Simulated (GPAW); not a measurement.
**Angle-resolved view of monolayer Bi2Se3**

How far below the vacuum do the levels of monolayer Bi2Se3 lie, and where along the normal do they sit? Spin–orbit coupling is left out of the bands unless a step names it.

Program: GPAW 26.7.0. Level of theory: DFT, PBEsol, PAW datasets of GPAW, plane waves, scalar-relativistic. Results are calculated unless marked as measured.

## Step 1: The starting structure

It takes space group R-3m (No. 166, trigonal). Conventional cell: a = 4.143 Å, b = 4.143 Å, c = 28.636 Å, α = 90.00°, β = 90.00°, γ = 120.00°. Nearest to Bi lie 6 Se at 2.85 to 3.07 Å. Nearest to Se lie 3 Bi at 2.85 Å. Nearest to Se lie 6 Bi at 3.07 Å. Farther neighbours and most contacts between anions are not listed.

As a file:

```
Bi Se
1.0
     2.07150    1.19598    9.54533
    -2.07150    1.19598    9.54533
     0.00000   -2.39196    9.54533
Bi Se
2 3
Direct
  0.59920 0.59920 0.59920
  0.40080 0.40080 0.40080
  0.78830 0.78830 0.78830
  0.21170 0.21170 0.21170
  0.00000 0.00000 0.00000
```

## Step 2: The crystal that the slab is cut from

The crystal itself, as given and without relaxation, is the reference for what the surface changes.

run.py

```python
import json
import numpy as np
from ase import Atoms
from ase.parallel import paropen
from gpaw import GPAW, PW, FermiDirac, Mixer, MixerDif, setup_paths

setup_paths.insert(0, '.')
atoms = Atoms(['Bi', 'Bi', 'Se', 'Se', 'Se'],
              cell=[[2.0715, 1.195981, 9.545333], [-2.0715, 1.195981, 9.545333], [0.0, -2.391962, 9.545333]],
              scaled_positions=[[0.5992, 0.5992, 0.5992], [0.4008, 0.4008, 0.4008], [0.7883, 0.7883, 0.7883], [0.2117, 0.2117, 0.2117], [0.0, 0.0, 0.0]],
              pbc=(True, True, True))
params = dict(mode=PW(420),
              xc='PBEsol',
              kpts={'size': (8, 8, 8), 'gamma': True},
              occupations=FermiDirac(0.02),
              nbands=-12,
              maxiter=200,
              txt='gs.txt')
atoms.calc = calc = GPAW(**params)
atoms.get_potential_energy()
ef = calc.get_fermi_level()
nk, ns = len(calc.get_ibz_k_points()), calc.get_number_of_spins()
out = dict(free=atoms.get_potential_energy(force_consistent=True), ef=ef, nel=calc.get_number_of_electrons(), cell=atoms.cell[:], frac=atoms.get_scaled_positions(wrap=False),
           eig=[[calc.get_eigenvalues(k, s) for k in range(nk)] for s in range(ns)], forces=atoms.get_forces(apply_constraint=False))
out['site_potential'] = calc.get_atomic_electrostatic_potentials()
dense = calc.fixed_density(kpts={'size': (10, 10, 10), 'gamma': True}, txt='dos.txt')
out['eig_dense'] = [[dense.get_eigenvalues(k, s) for k in range(len(dense.get_ibz_k_points()))] for s in range(ns)]
dos = dense.dos(shift_fermi_level=False)
e = ef + np.arange(-30, 12, 0.05)
out['e'], out['dos'] = e - ef, dos.raw_dos(e, width=0.1)
with paropen('out.json', 'w') as f:
    json.dump(out, f, default=lambda a: a.tolist())
```

Started as:

```console
> gpaw-setup -f PBEsol Bi > setup.log
> gpaw-setup -f PBEsol Se > setup.log
> OMP_NUM_THREADS=1 mpirun -n 4 gpaw python run.py > run.log
```

The program printed:

```text
__  _  _
 | _ |_)|_||  |
 |__||  | ||/\| - 26.7.0

units:  Angstrom and eV
cores:  4
OpenMP: True

Versions:

Paths:

Git-hashes:

OMP_NUM_THREADS: 1

Environment variables:
  GPAW_CPUPY:          False
  GPAW_DEBUG:          False
  GPAW_MPI_BACKEND:    cgpaw
  GPAW_MPI_OPTIONS:    None
  GPAW_NO_C_EXTENSION: False
  GPAW_NO_GPU_MPI:     False
  GPAW_TRACE:          False
  GPAW_USE_GPUS:       False

Input parameters:
  mode=PW(ecut=420.0),
  kpts=MonkhorstPack(size=(8, 8, 8), gamma=True),
  maxiter=200,
  nbands=-12,
  occupations=Occupations(name='fermi-dirac', width=0.02, fixmagmom=False),
  xc=XC(name='PBEsol')

Diagonalizing LCAO Hamiltonian
Converting LCAO to pw mode

       Se

       Bi

       Bi

       Se

       Se

Atoms  # Å, Bohr magnetons
|   | symbol |         x |         y |         z |    initial magnetic moments |
|---|--------|-----------|-----------|-----------|-----------------------------|
| 0 |     Bi | -0.000000 |  0.000000 | 17.158691 | ( 0.0000,  0.0000,  0.0000) |
| 1 |     Bi | -0.000000 |  0.000000 | 11.477308 | ( 0.0000,  0.0000,  0.0000) |
| 2 |     Se | -0.000000 | -0.000000 | 22.573758 | ( 0.0000,  0.0000,  0.0000) |
| 3 |     Se | -0.000000 | -0.000000 |  6.062241 | ( 0.0000,  0.0000,  0.0000) |
| 4 |     Se |  0.000000 |  0.000000 |  0.000000 | ( 0.0000,  0.0000,  0.0000) |

Unit cell  # Å
| periodic |         x |         y |        z |  lengths |    angles |
|----------|-----------|-----------|----------|----------|-----------|
|      yes |  2.071500 |  1.195981 | 9.545333 | 9.840471 | 24.304273 |
|      yes | -2.071500 |  1.195981 | 9.545333 | 9.840471 | 24.304273 |
|      yes |  0.000000 | -2.391962 | 9.545333 | 9.840471 | 24.304274 |

Number of symmetries: 4
Symmetry operations  # r_c * U_cc + t_c -> r_c
|   | kind |            matrix            |
|---|------|------------------------------|
| 0 |  E   |  1, 0, 0,  0, 1, 0,  0, 0, 1 |
| 1 |  σ   |  0, 1, 0,  1, 0, 0,  0, 0, 1 |
| 2 |  C2  |  0,-1, 0, -1, 0, 0,  0, 0,-1 |
| 3 |  i   | -1, 0, 0,  0,-1, 0,  0, 0,-1 |

BZ-sampling:
  Number of BZ points: 512
  Number of IBZ points: 150

  Monkhorst-Pack size: [8, 8, 8]
  Monkhorst-Pack shift: [0.0625, 0.0625, 0.0625]

K-points  # in reciprocal-cell coordinates
|     |                                coordinates |     weight |
|-----|--------------------------------------------|------------|
|   0 | (  0.00000000,   0.00000000,   0.00000000) | 0.00195312 |
|   1 | (  0.00000000,   0.00000000,   0.12500000) | 0.00390625 |
|   2 | (  0.00000000,   0.00000000,   0.25000000) | 0.00390625 |
[...]
|   9 | (  0.12500000,  -0.12500000,   0.50000000) | 0.00390625 |
| ... |                                            |            |
[...]
|   4s |  2.000 |     -17.281 |    0.847 |
    |   4p |  4.000 |      -6.511 |    1.005 |
    |    s |        |       9.930 |    0.847 |
    |    p |        |      20.700 |    1.005 |
    |    d |        |       0.000 |    0.847 |

    Using partial waves for Se as LCAO basis

Reference energy: -1367562.787271  # eV

eigensolver:
  PPCG
  Converge bands: occupied
  niter=2

density mixing:
  MSR1-Mixer
  Pratt-step length: 0.05
  Maximum mixing coefficient: 0.75
  Old densities: 10
  SVD Regularization: 0.005
  Good broyden scale: 1.0
  Trust region scale: 1.0
  Backstep threshold: 4.0
  History deletion threshold: 6.0
  Fourier metric: weight=20.0, sigma=0.015

occupation numbers:
  Fermi-Dirac:
    width: 0.0200  # eV

poisson solver:
  ecut: 3360.0  # eV

xc functional:
  name: PBEsol with 2 nearest neighbor stencil

Initialization done in: 18.553 s

convergence criteria:
- Maximum [total energy] change in last 3 cyles: 0.0005 eV / valence electron
- Maximum integral of absolute [dens]ity change: 0.0001 electrons / valence electron
- Maximum integral of absolute [eigenst]ate change: 4e-08 eV^2 / valence electron
maximum number of iterations: 200

SCF iterations
|iter     |     time |      energy | eigst |  dens |
|---------|----------|-------------|-------|-------|
|iter:   1|       0s |  -24.136381 | -0.19 |       |
|iter:   2|      42s |  -23.984535 | -2.19 | -1.19 |
|iter:   3|      76s |  -23.634116 | -2.33 | -1.26 |
|iter:   4|     111s |  -23.521383 | -3.08 | -1.58 |
|iter:   5|     144s |  -23.514943 | -3.83 | -1.94 |
|iter:   6|     177s |  -23.514309c| -4.31 | -2.28 |
|iter:   7|     216s |  -23.514382c| -5.47 | -3.36 |
|iter:   8|     255s |  -23.514410c| -5.92 | -3.83 |
|iter:   9|     288s |  -23.514411c| -6.85 | -4.42c|
|iter:  10|     301s |  -23.514411c| -7.72c| -4.98c|

Converged in 10 steps
SCF loop duration: 337.290 s (33.729 s/step)
Energy contributions relative to reference atoms: (reference = -1367562.787271)

Energy contributions:
  Kinetic:          54.275393
  Coulomb:         -52.327973
  Zero:             -3.131200
  External:          0.000000
  Xc:              -22.330615
  Entropy:          -0.000033
  Spinorbit:         0.000000
  ----------------------------
  Free energy:     -23.514428
  Extrapolated:    -23.514411

dipole moment: (0.000000, 0.000000, -105.510144)  # |e|*Ang

Fermi level: 5.820
Eigenvalues  # (at kpt = [0.000, 0.000, 0.000])
| band index |      eig [eV] | occ [0-2] |
|------------|---------------|-----------|
|          0 |       -17.479 |     2.000 |
|        ... |               |           |
|         16 |         3.625 |     2.000 |
|         17 |         3.862 |     2.000 |
[...]
|         31 |        12.680 |     0.000 |
|        ... |               |           |
|         35 |        13.451 |     0.000 |

Gap: 0.115 eV
Transition (v -> c):
  (s=0, k=0, n=23, [0.00, 0.00, 0.00]) -> (s=0, k=0, n=24, [0.00, 0.00, 0.00])
No difference between direct/indirect transitions

Forces  # eV/Ang
|       x |        y |        z |
|---------|----------|----------|
| 0.00000 |  0.00001 |  0.16549 |  # Bi   0
| 0.00000 | -0.00001 | -0.16549 |  # Bi   1
| 0.00000 | -0.00011 |  0.06545 |  # Se   2
| 0.00000 |  0.00011 | -0.06545 |  # Se   3
| 0.00000 |  0.00000 |  0.00000 |  # Se   4

Force computation time: 0.885  # s
```

Run time: 12 min. Hardware: 4 MPI ranks of AMD EPYC 7R43, shared host.

The run was cut off at its time limit.

(Part 1 of 3 ends here.)

[Logs are printed without paths, hosts, clocks, repeated set-up lines and the standing remarks that a program may print on its own settings, such as how far it seeks lower states.]

[Hosts, paths, dates, database ids (printed as entryN), source tags and the programs' standing remarks are cut or masked in the printed files.]

[Maps of the electrostatic potential energy from the unnamed code leave out the sawtooth potential of an applied field or a dipole correction, so their vacuum need not be flat; work functions include it.]
